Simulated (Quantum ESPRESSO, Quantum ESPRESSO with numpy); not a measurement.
# Calculated records

```cif
data_srcl2
_symmetry_space_group_name_H-M 'Fm-3m'
_symmetry_Int_Tables_number 225
_cell_length_a 6.7989
_cell_length_b 6.7989
_cell_length_c 6.7989
_cell_angle_alpha 90.000
_cell_angle_beta 90.000
_cell_angle_gamma 90.000
_cell_volume 314.29
loop_
_atom_site_label
_atom_site_type_symbol
_atom_site_symmetry_multiplicity
_atom_site_Wyckoff_symbol
_atom_site_fract_x
_atom_site_fract_y
_atom_site_fract_z
_atom_site_occupancy
Sr1 Sr 4 a 0.00000 0.00000 0.00000 1
Cl1 Cl 8 c 0.25000 0.75000 0.75000 1
_calc_subject 'What limits the mobility in SrCl2'
_calc_method 'DFT LDA, scalar-relativistic, plane waves, GBRV ultrasoft pseudopotentials'
_calc_program 'Quantum ESPRESSO 7.5 and Quantum ESPRESSO with numpy post-processing'
_calc_settings_of_one_run 'cutoff 40 Ry, 6×6×6 k-mesh, fixed occupations, acoustic sum rule “simple”, q direction (1, 0, 0)'
_calc_notes 'The continuum model cannot tell whether a carrier traps itself on a few atoms, as holes do in many halides and oxides. These are closed-form models on parabolic, isotropic bands, good for trends. They leave out intervalley, optical deformation and piezoelectric scattering, so where polar coupling is weak the mobilities can be several times too high, for holes up to ten times. The order of the valleys is fragile: by their volume potentials in LDA the Γ valley drops below the X valley at a volume change of about +1.5 %, while the starting entry lies at +8.1 %, beyond that point. Semilocal functionals usually give gaps that are too small, and light masses that are too light along with them. Spin–orbit coupling is left out, which can shift and split bands of the heavier elements.'
_calc_electron_polaron 'α = 3.23, binding 99.5 meV, Hellwarth mobility (polar modes) 8.86 cm²/Vs at 300 K'
_calc_hole_polaron 'α = 5.02, binding 161 meV, Hellwarth mobility (polar modes) 2.53 cm²/Vs at 300 K'
```

Wall times in the study that this comes from, which may hold more runs than are used here (LDA, SrCl2, 3 atoms, cutoff 40 Ry), on shared hosts:

| program | run | k-mesh | dense mesh | hardware | runs | wall time |
| --- | --- | --- | --- | --- | --- | --- |
| Quantum ESPRESSO's pw.x | SCF | 4×4×4 | – | 4 MPI ranks of Arm Neoverse N1 | 5 | 5.6 to 9.4 s each |
| Quantum ESPRESSO's pw.x | cell relaxation | 6×6×6 | – | 4 MPI ranks of Arm Neoverse N1 | 1 | 49 s |
| Quantum ESPRESSO's pw.x | SCF | 6×6×6 | – | 4 MPI ranks of Arm Neoverse N1 | 1 | 11 s |
| Quantum ESPRESSO's pw.x | states at fixed density | 14×14×14 | 14×14×14 | 4 MPI ranks of Arm Neoverse N1 | 1 | 34 s |
| Quantum ESPRESSO's pw.x | bands at fixed density | – | – | 4 MPI ranks of Arm Neoverse N1 | 8 | 3 to 49 s each |
| Quantum ESPRESSO's pw.x | relaxation of atoms | 4×4×4 | – | 4 MPI ranks of Arm Neoverse N1 | 2 | 40 to 41 s each |
| Quantum ESPRESSO's ph.x | phonons by linear response | 6×6×6 | – | 4 MPI ranks of Arm Neoverse N1 | 1 | 3.3 min |
| Quantum ESPRESSO's dynmat.x | zone-centre modes, IR and Raman | 6×6×6 | – | 1 thread of Arm Neoverse N1 | 2 | 0.48 to 0.5 s each |

Each time is that of one step. Some steps read the files of earlier runs, which need not all be listed here.

[Launcher and loader lines and one remark on files are left out of these logs.]

[Logs are printed without paths, hosts, clocks, repeated set-up lines and the standing remarks that a program may print on its own settings, such as how far it seeks lower states.]

[Hosts, paths, dates, database ids (printed as entryN), source tags and the programs' standing remarks are cut or masked in the printed files.]
